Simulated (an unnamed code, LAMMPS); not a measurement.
# Liquid mixture of dimethyl sulfoxide and formic acid at 300 K (235 atoms): cheaper and dearer calculations compared

One fixed geometry of liquid mixture of dimethyl sulfoxide and formic acid at 300 K (235 atoms) is solved on a ladder of settings. A setting counts as converged where the r.m.s. difference of forces stays under 1 % of the r.m.s. force.

Main program and level: unnamed code; Kohn-Sham DFT, PBE+D3(BJ), PAW (set soft_2), plane waves.

## 1. Starting point

The cell holds 235 atoms: 47 C, 20 S, 34 O and 134 H. Cell: a = 14.089 Å, b = 14.089 Å, c = 14.089 Å, α = 90.0°, β = 90.0°, γ = 90.0°. 20 dimethyl sulfoxide, 7 formic acid placed at random, at 1.12 g/cm³; overlaps pushed apart, then 10 ps at 450 K with MMFF94 bonds, angles, torsions, charges and radii (Halgren, J. Comput. Chem. 17, 490 (1996)) in harmonic and 12-6 forms. Snapshot after 20 ps at 300 K and fixed volume.

Limits known from the start: The network of contacts between molecules at the start is that of the classical potential that made the cell, and needn't be the one that DFT or experiment would give. The density was typed from a rule of thumb and may lie off the real one at this temperature. Only the Γ point is sampled in the main run, in a cell whose shortest periodic width is 14 Å.

## 2. The classical run that made the cell

A classical potential supplies the starting structure, since it reaches far longer times than DFT.

This step: classical MD, MMFF94 bonds, angles, torsions, charges and radii (Halgren, J. Comput. Chem. 17, 490 (1996)) in harmonic and 12-6 forms (LAMMPS 22 Jul 2025 - Update 4).

in.lmp reads:

```
# liquid mixture of dimethyl sulfoxide and formic acid
units real
atom_style full
boundary p p p
bond_style harmonic
angle_style harmonic
dihedral_style opls
improper_style harmonic
special_bonds lj 0 0 0.5 coul 0 0 0.75
read_data data.lmp
neigh_modify delay 0 every 1 check yes one 4000
comm_modify cutoff 12.0
timestep 0.5
thermo_style custom step time temp pe press density
thermo_modify norm yes
# push overlapping molecules apart
pair_style soft 2.6
pair_coeff * * 0.0
variable a equal ramp(1,60)
fix ad all adapt 1 pair soft a * * v_a
velocity all create 450 34721 mom yes dist gaussian
fix lim all nve/limit 0.03
fix lan all langevin 450 450 50 34722 zero yes
thermo 1000
run 3000 post no
unfix ad
pair_style lj/cut/coul/long 9.0
pair_modify mix arithmetic tail yes
pair_coeff 1 1 0.0678 3.3680   # C
pair_coeff 2 2 0.2681 3.6400   # S
pair_coeff 3 3 0.0763 2.9870   # O
pair_coeff 4 4 0.0216 2.5400   # H
pair_coeff 5 5 0.0763 3.0430   # O
pair_coeff 6 6 0.0678 3.4070   # C
# [... 19 lines left out ...]
compute msd all msd com yes
thermo 5000
fix md all nvt temp 300 300 100
run 20000 post no
print "== T300: mean square displacement over the hold $(c_msd[4]:%.2f) A^2"
unfix md
uncompute msd
write_dump all custom T300.dump id type xs ys zs modify sort id
```

On the command line:

```
lmp -in in.lmp -log none -nocite
```

Numbers of over 12 decimals in the logs are rounded to 6 here.

The program printed:

```text
LAMMPS (22 Jul 2025 - Update 4)
Reading data file ...
  orthogonal box = (0 0 0) to (14.08936 14.08936 14.08936)
  235 atoms
  orthogonal box = (0 0 0) to (14.08936 14.08936 14.08936)
  208 bonds
  328 angles
  254 dihedrals
  7 impropers
   Step          Time           Temp          PotEng         Press         Density
         0   0              450            0.30370448     10120.954      1.1190002
      1000   500            444.55256      1.3204031      14083.03       1.1190002
      2000   1000           422.68114      1.2477868      17555.019      1.1190002
      3000   1500           422.26629      1.2391761      15685.306      1.1190002
PPPM initialization ...
  G vector (1/distance) = 0.29201522
  grid = 8 8 8
  estimated relative force accuracy = 1.9559541e-05
   Step          Time           Temp          PotEng         Press         Density
[... 14 lines left out ...]
      2000   1000           434.35583     -1.0603243      7460.5938      1.1190002
   Step          Time           Temp          PotEng         Press         Density
      2000   1000           434.35583     -1.0603243      7460.5938      1.1190002
[... 5 lines left out ...]
   Step          Time           Temp          PotEng         Press         Density
[... 4 lines left out ...]
   Step          Time           Temp          PotEng         Press         Density
[... 2 lines left out ...]
     25000   24000          321.97189     -1.3358761      287.66382      1.1190002
     30000   29000          316.0395      -1.4643169      747.50928      1.1190002
     35000   34000          297.86934     -1.3926877     -2560.7409      1.1190002
     37000   36000          299.42482     -1.4426557     -3307.2564      1.1190002
== T300: mean square displacement over the hold 11.59 A^2
```

The input also reads data.lmp (atoms, bonds and types; not printed here).

## 3. Plane-wave single point

This run is the reference for what follows, at a cutoff of 420 eV.

input.yaml reads:

```yaml
crystal:
  lattice:
    - [14.08936, 0.0, 0.0]
    - [0.0, 14.08936, 0.0]
    - [0.0, 0.0, 14.08936]
  atoms:
    - { symbol: C, position: [0.01524, 0.91218, 0.44239] }
    - { symbol: S, position: [0.06865, 0.00699, 0.37134] }
    - { symbol: C, position: [0.95647, 0.0569, 0.32408] }
    - { symbol: O, position: [0.12004, 0.95768, 0.28832] }
    - { symbol: H, position: [0.97235, 0.94072, 0.49932] }
    - { symbol: H, position: [0.96485, 0.8751, 0.39542] }
    - { symbol: H, position: [0.07906, 0.87198, 0.46561] }
    - { symbol: H, position: [0.93222, 0.99834, 0.28046] }
    - { symbol: H, position: [0.91255, 0.05943, 0.38613] }
    - { symbol: H, position: [0.9677, 0.12038, 0.28706] }
    - { symbol: C, position: [0.62797, 0.57011, 0.07617] }
    - { symbol: S, position: [0.59661, 0.48269, 0.16118] }
    - { symbol: C, position: [0.6112, 0.56405, 0.26176] }
    - { symbol: O, position: [0.67355, 0.40988, 0.16515] }
    - { symbol: H, position: [0.62268, 0.54347, 0.00332] }
    - { symbol: H, position: [0.58492, 0.63402, 0.08047] }
    - { symbol: H, position: [0.70145, 0.59559, 0.08716] }
    - { symbol: H, position: [0.57122, 0.62217, 0.24873] }
    - { symbol: H, position: [0.57057, 0.53333, 0.3274] }
    - { symbol: H, position: [0.68633, 0.57754, 0.27822] }
    - { symbol: C, position: [0.29118, 0.79073, 0.52422] }
    - { symbol: S, position: [0.41505, 0.79181, 0.5525] }
    - { symbol: C, position: [0.41653, 0.66698, 0.58519] }
    - { symbol: O, position: [0.43354, 0.85006, 0.63767] }
    - { symbol: H, position: [0.27438, 0.73697, 0.47068] }
    - { symbol: H, position: [0.24025, 0.77257, 0.5791] }
    - { symbol: H, position: [0.28245, 0.86131, 0.48488] }
    - { symbol: H, position: [0.42007, 0.61941, 0.52281] }
    - { symbol: H, position: [0.47694, 0.65717, 0.62694] }
    - { symbol: H, position: [0.35516, 0.64745, 0.62748] }
    - { symbol: C, position: [0.71431, 0.34151, 0.59587] }
    - { symbol: S, position: [0.83859, 0.37514, 0.60542] }
    [... 197 atom lines left out ...]
    - { symbol: H, position: [0.0839, 0.98197, 0.71103] }
    - { symbol: O, position: [0.1342, 0.41174, 0.54751] }
    - { symbol: C, position: [0.11556, 0.32612, 0.50682] }
    - { symbol: O, position: [0.11538, 0.25152, 0.55081] }
    - { symbol: H, position: [0.13701, 0.40313, 0.6194] }
    - { symbol: H, position: [0.11044, 0.33383, 0.42962] }
kpoints:
  mp_grid: { grid: [1, 1, 1] }
hamiltonian:
  xc: pbe
  dispersion: d3bj
scf:
  occupations: { method: fixed }
output:
  forces: true
  stress: true
  populations: true
  dos:
    method: { smearing: { sigma: 0.08 } }
    de: 0.1
    projected: { site_lists: { C: [C], H: [H], O: [O], S: [S] } }
  eigenvalues: true
  write_density: true
  write_potential: true
  volumetric_format: npy
  elf: true
```

On the command line:

```
dft run input.yaml --threads 8 --pin off --max-ram 15872MiB --backend cpu --events-out ev --progress --plain --runs-dir out
```

The program printed:

```text
Engine: dft, x86_64-unknown-linux-gnu
Pseudopotentials: kind: paw
Pseudopotential: C, paw, valence charge 4, recommended cutoff 420 eV (normal), C.paw
Pseudopotential: S, paw, valence charge 6, recommended cutoff 420 eV (normal), S.paw
Pseudopotential: O, paw, valence charge 6, recommended cutoff 420 eV (normal), O.paw
Pseudopotential: H, paw, valence charge 1, recommended cutoff 420 eV (normal), H.paw
[... 5 lines on functional and potentials left out ...]
Crystal: 235 atoms, lattice volume = 2796.880 Å³
Basis set: ecut = 420 eV, 54795 PW (Γ), exchange–correlation on 192×192×192 points (8 copies of the dense FFT grid, shifted against one another)
Bands: 558, of which v1, the nominal top of the filled ones, is band 323 counted from 1 (322 counted from 0)
Symmetry: 1 space group operations
Space group: P1 (ITA 1), of the structure as read, at distance tolerance 1.4e-4 Å
k-points: 1
[... 9 lines on functional and potentials left out ...]
Initial density: superposition of atomic densities (neutral atoms: chi_scale 0, normalization atom), corrected by the library's trained network
Initial wavefunctions: pseudopotential atomic-orbital guess
Functional: x = pbe(κ = 0.804, μ = 0.219515), c = pbe(β = 0.066725)
SCF iter   1: F=—  HF=-51259.517005 eV  |F-HF|=—  |Δ(HF+E_count)|=         —  Δρ=7.20e-3  dr2=1.90e0  ethr=1.77e-3  ⟨swp⟩=5.0  Hψ=2030  notcnv=0  defer=230
preconditioner: auto → Resta (q_TF=auto, 2.137 Å⁻¹)  ε∞=2.6  [insulator: Δε(μ)=3.917 eV  Ē_g=13.488 eV  n_scr=460 (ndim 8)  ℏωp=16.9 eV  f_vac=0.222  ε∞_Penn≈2.6]
SCF iter   2: F=—  HF=-51259.134940 eV  |F-HF|=—  |Δ(HF+E_count)|=   3.82e-1  Δρ=4.53e-3  dr2=3.99e-1  ethr=2.95e-4  ⟨swp⟩=2.0  Hψ=954  notcnv=0  defer=233
SCF iter   3: F=—  HF=-51259.077119 eV  |F-HF|=—  |Δ(HF+E_count)|=   5.78e-2  Δρ=1.56e-3  dr2=9.52e-2  ethr=6.18e-5  ⟨swp⟩=2.0  Hψ=641  notcnv=0  defer=233
SCF iter   4: F=—  HF=-51259.072547 eV  |F-HF|=—  |Δ(HF+E_count)|=   4.57e-3  Δρ=6.38e-4  dr2=1.67e-2  ethr=1.47e-5  ⟨swp⟩=3.0  Hψ=440  notcnv=0  defer=233
SCF iter   5: F=—  HF=-51259.070779 eV  |F-HF|=—  |Δ(HF+E_count)|=   1.77e-3  Δρ=2.96e-4  dr2=3.01e-3  ethr=2.59e-6  ⟨swp⟩=2.0  Hψ=937  notcnv=0  defer=233
SCF iter   6: F=—  HF=-51259.070360 eV  |F-HF|=—  |Δ(HF+E_count)|=   4.19e-4  Δρ=1.04e-4  dr2=3.44e-4  ethr=4.65e-7  ⟨swp⟩=2.0  Hψ=650  notcnv=0  defer=231
SCF iter   7: F=—  HF=-51259.070387 eV  |F-HF|=—  |Δ(HF+E_count)|=   2.74e-5  Δρ=4.68e-5  dr2=6.57e-5  ethr=5.32e-8  ⟨swp⟩=2.0  Hψ=647  notcnv=0  defer=231
SCF iter   8: F=—  HF=-51259.072542 eV  |F-HF|=—  |Δ(HF+E_count)|=   2.16e-3  Δρ=1.94e-5  dr2=1.03e-5  ethr=1.02e-8  ⟨swp⟩=2.0  Hψ=650  notcnv=0  defer=231
SCF iter   9: F=—  HF=-51259.072543 eV  |F-HF|=—  |Δ(HF+E_count)|=   3.53e-7  Δρ=7.94e-6  dr2=1.71e-6  ethr=1.60e-9  ⟨swp⟩=2.0  Hψ=649  notcnv=0  defer=231
SCF iter  10: F=—  HF=-51259.072543 eV  |F-HF|=—  |Δ(HF+E_count)|=   3.43e-7  Δρ=3.39e-6  dr2=3.17e-7  ethr=2.65e-10  ⟨swp⟩=2.0  Hψ=647  notcnv=0  defer=231
SCF iter  11: F=-51259.072543 eV  HF=-51259.072543 eV  |F-HF|=2.33e-8  |Δ(HF+E_count)|=   8.65e-8  Δρ=1.55e-6  dr2=7.23e-8  ethr=1.55e-11  ⟨swp⟩=22.0  Hψ=5411  notcnv=0
SCF 1 converged in 11 iterations: F = -51259.072543 eV  dr2 = 7.23e-8
  greatest PAW one-centre occupation: 0.881 electrons in one spin orbital (limit 2), on the O atom at site 212 (counted from 0), in its partial waves of l = 0
WARN: The input density's exchange-correlation potential varies sharply where the density is thin. Do not read a vacuum level from v_tot or v_xc, or from such a field of the output density. On a cell that repeats whose density bears no net charge and no dipole along the vacuum's axis use v_es (v_loc + v_h of the components); [...]
SCF converged after 11 iterations
Free energy (F): -51259.072543 eV
Harris-Foulkes:  -51259.072543 eV  (|F-HF|=2.33e-8)
Internal energy: -51259.072543 eV  (E = F + TS)
E sigma→0 (E₀):  -51259.072543 eV
Fermi energy:    -0.180269 eV
--- Per-component energies (eV) ---
  E_band       = -4988.507630
  E_kinetic    = 14257.898096
  E_local      = -43357.225330  (includes V_loc(G=0)·N_el)
  E_nonlocal   = 3711.867999
  E_hartree    = 15705.704163
  E_xc         = -7897.656289
  E_vxc        = -9273.683852  (∫ρ·V_xc dr)
  E_paw        = -22132.678268  (= ΣΔE_a)
  E_vpaw       = -1738.660494  (= ΣTr[D̂ρ^β])
  E_aug_tail   = -0.097203  (compensation charges beyond the density's cutoff)
  E_ewald      = -11534.115043
  E_disp       = -12.770667  (pairwise vdW)
  E_smearing   = -0.000000  (= −TS)
  E_closure    = 0.000000  (closes the sum)
  Σ components = -51259.072543   (vs F -51259.072543, Δ=0.00e0)
--- Forces (eV/Å), atoms counted from 1 ---
  atom   1  C      0.40850094     0.01346201    -0.92551628
  atom   2  S      0.50458214     0.14699514    -0.92693122
  atom   3  C      0.85762043    -2.55373310     0.87184461
  atom   4  O     -0.65301480     0.18941323     0.93997655
  atom   5  H      0.20496239     0.34191229     0.56943461
  atom   6  H      0.54531928    -0.35868410     0.12581702
  atom   7  H     -0.80283489    -0.06004258    -0.04803642
  atom   8  H     -0.31389201    -0.12869919    -0.54613626
  atom   9  H     -0.63775321     0.65453143     0.44576051
  atom  10  H      0.19815458     1.25758705    -0.55446795
  atom  11  C      1.00742892     0.67405590    -0.93735013
  atom  12  S     -0.76474768     0.62378518     0.55230864
  atom  13  C      0.26158097    -3.64828935     2.31615594
  atom  14  O      0.57213869    -0.32483397    -0.02373437
[...]
atom 234  H     -0.30819456    -0.19941508    -0.34463894
  atom 235  H     -0.28656165    -0.07828832    -0.21888531
  max |Σ_I F_I| component: 1.38e-4 eV/Å
--- Stress (GPa, compression-positive) ---
        0.387736       0.002870      -0.157939
        0.002870       0.266447      -0.460898
       -0.157939      -0.460898       0.903690
  P = ⅓ Tr σ = 0.5193 GPa (5.193 kbar)
--- Band table (eV) ---
  k-point 0: bands = ["-23.2002", "-22.9179", "-22.7607", "-22.7075", [... 542 levels ...], "10.1683", "10.1916", "10.2225", "10.2562", "10.2730", "10.2925", "10.3180", "10.3279", "10.3544", "10.4120", "10.4266", "10.4576"]
--- Löwdin populations: 235 sites ---
  site symbol       q [e]
     0      C      4.5691
     1      S      4.8734
     2      C      4.5688
[...]
234      H      0.8249
  spilling = 0.017334 (of n_electrons = 646.000000)
```

Wall time 22 s (8 threads of Intel Xeon Platinum 8488C (Sapphire Rapids), shared host); peak memory 4.2 GiB.

The column dr2 measures how far the density is from self-consistency, as an energy; F and HF (Harris–Foulkes) agree once it is small.

The program notes that the exchange-correlation potential is rough where the density is thin.

The run gave:

- free energy: -51259.0725 eV
- free energy per atom: -218.1237 eV/atom
- SCF cycles: 11
- pressure: 0.5193 GPa
- r.m.s. force component: 0.7957 eV/Å
- longest force: 4.329 eV/Å
- Fermi energy: -0.1803 eV
- gap (highest filled to lowest empty level): 3.32 eV
- spilling of the projection: 0.01733

The r.m.s. force component of 0.80 eV/Å and the pressure of 0.52 GPa set the scale for the differences below.

## 4. Functional revPBE+D3(BJ)

This functional strengthens the gradient correction of exchange, which tends to weaken binding against PBE. Besides, the parameters of the dispersion term change with the functional.

This step: Kohn-Sham DFT, revPBE+D3(BJ), PAW (set soft_2), plane waves (unnamed code).

input.yaml, the sections that differ from step 3:

```yaml
hamiltonian:
  xc: revpbe
  dispersion: d3bj
output:
  forces: true
  stress: true
  populations: true
  dos:
    method: { smearing: { sigma: 0.1 } }
    de: 0.1
    projected: { site_lists: { C: [C], H: [H], O: [O], S: [S] } }
  eigenvalues: true
# crystal, kpoints, scf: as in step 3
```

The program printed:

```text
[...]
Crystal: 235 atoms, lattice volume = 2796.880 Å³
Basis set: ecut = 420 eV, 54795 PW (Γ), exchange–correlation on 192×192×192 points (8 copies of the dense FFT grid, shifted against one another)
Bands: 558, of which v1, the nominal top of the filled ones, is band 323 counted from 1 (322 counted from 0)
Symmetry: 1 space group operations
[...]
k-points: 1
[...]
SCF iter   1: F=—  HF=-51425.661325 eV  |F-HF|=—  |Δ(HF+E_count)|=         —  Δρ=8.18e-3  dr2=2.30e0  ethr=1.77e-3  ⟨swp⟩=5.0  Hψ=2030  notcnv=0  defer=230
[...]
SCF iter  10: F=—  HF=-51425.230888 eV  |F-HF|=—  |Δ(HF+E_count)|=   6.65e-7  Δρ=3.20e-6  dr2=2.67e-7  ethr=2.47e-10  ⟨swp⟩=2.0  Hψ=649  notcnv=0  defer=231
SCF iter  11: F=-51425.230889 eV  HF=-51425.230889 eV  |F-HF|=2.18e-8  |Δ(HF+E_count)|=   1.52e-7  Δρ=1.52e-6  dr2=6.33e-8  ethr=1.55e-11  ⟨swp⟩=18.0  Hψ=4040  notcnv=0
SCF 1 converged in 11 iterations: F = -51425.230889 eV  dr2 = 6.33e-8
[...]
SCF converged after 11 iterations
Free energy (F): -51425.230889 eV
[...]
Internal energy: -51425.230889 eV  (E = F + TS)
E sigma→0 (E₀):  -51425.230889 eV
Fermi energy:    -0.071524 eV
[...]
Σ components = -51425.230889   (vs F -51425.230889, Δ=0.00e0)
--- Forces (eV/Å), atoms counted from 1 ---
  atom   1  C      0.33870031    -0.07235297    -0.85680883
  atom   2  S      0.59220621     0.24186950    -0.86945519
  atom   3  C      0.75184857    -2.52562878     0.83742242
  atom   4  O     -0.59740995     0.12619158     0.86183454
[...]
atom 235  H     -0.28857793    -0.07985379    -0.17814062
  max |Σ_I F_I| component: 7.89e-5 eV/Å
--- Stress (GPa, compression-positive) ---
        0.642012      -0.002522      -0.083852
       -0.002521       0.598549      -0.441850
       -0.083852      -0.441850       1.176639
  P = ⅓ Tr σ = 0.8057 GPa (8.057 kbar)
--- Band table (eV) ---
[...]
--- Löwdin populations: 235 sites ---
  site symbol       q [e]
     0      C      4.5590
     1      S      4.8756
     2      C      4.5590
[...]
234      H      0.8243
  spilling = 0.017758 (of n_electrons = 646.000000)
```

Run time: 22 s. Hardware: 8 threads; peak memory 4.2 GiB.

Forces differ from the reference by 64 meV/Å r.m.s., 8.1 % of their size; the pressure by +0.29 GPa and the gap by +0.062 eV.

(Continued in part 2 of 4.)

[Logs are printed without paths, hosts, clocks, repeated set-up lines and the standing remarks that a program may print on its own settings, such as how far it seeks lower states.]

[Hosts, paths, dates, database ids (printed as entryN), source tags and the programs' standing remarks are cut or masked in the printed files.]

[The MMFF94 radii named for the starting cell were scaled by 0.96; in molecules described by MMFF94, hydrogen bound to N, O or S took a small fixed 12-6 site in their place.]
